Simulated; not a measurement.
Planning a run of the program on ZrSiO4 (I4_1/a). The input:

```yaml
crystal:
  lattice:
    - [-2.367, 2.367, 5.255]
    - [2.367, -2.367, 5.255]
    - [2.367, 2.367, -5.255]
  atoms:
    - { symbol: Zr, position: [0.5, 0.5, 0.0] }
    - { symbol: Zr, position: [0.25, 0.75, 0.5] }
    - { symbol: Si, position: [0.0, 0.0, 0.0] }
    - { symbol: Si, position: [0.75, 0.25, 0.5] }
    - { symbol: O, position: [0.2361083214, 0.3372749284, 0.418082144] }
    - { symbol: O, position: [0.0872749284, 0.1691927844, 0.601166607] }
    - { symbol: O, position: [0.9191927844, 0.8180261774, 0.581917856] }
    - { symbol: O, position: [0.5680261774, 0.4861083214, 0.398833393] }
    - { symbol: O, position: [0.5138916786, 0.9127250716, 0.081917856] }
    - { symbol: O, position: [0.6627250716, 0.0808072156, 0.898833393] }
    - { symbol: O, position: [0.8308072156, 0.4319738226, 0.918082144] }
    - { symbol: O, position: [0.1819738226, 0.7638916786, 0.101166607] }
kpoints:
  mp_grid: { grid: [4, 4, 4] }
hamiltonian:
  xc: lda
  pseudopotentials: { kind: paw, paw: { folder: soft_1 }, xc_functional: pbe }
scf:
  occupations: { method: fixed }
gw:
  n_empty_bands: 645
  ecut_chi: 180.0
  qp_bands: [v4, c4]
  qp_kpoints: band_edges
  screening: { model: godby_needs }
```

```sh
dft run input.yaml --threads 3 --pin off --max-ram 92160MiB --backend cuda --events-out ev --progress --plain --runs-dir out --devices 1 --max-vram 13GiB
```

Question: Estimate wall time and host memory on 1 × NVIDIA H100 80GB HBM3 (shared by 6 runs) with 3 threads of AMD EPYC 7R13 (Zen 3), shared host.

It took 2.7 min; on shared hardware allow 80 s to 5.3 min. Peak host memory was 5.9 GiB. The sizes that set the cost: 2273 plane waves a state, 14 irreducible k points, 685 bands summed, 631 plane waves in the screening and 8 SCF cycles.

The screening grows as filled bands × empty bands × pairs of k points, times the square of the screening basis for the matrix.

[Paths, hosts, dates, memory and timing lines, banners, echoed tables and standing remarks are left out of the program output.]

[Logs are printed without paths, hosts, clocks, repeated set-up lines and the standing remarks that a program may print on its own settings, such as how far it seeks lower states.]

[Runs of the session that timed out or met a known fault of the program may be left out.]

[Cells called generated may have been cut or substituted from an entry of the Crystallography Open Database or the Materials Project.]

[Hosts, paths, dates, database ids (printed as entryN), source tags and the programs' standing remarks are cut or masked in the printed files.]
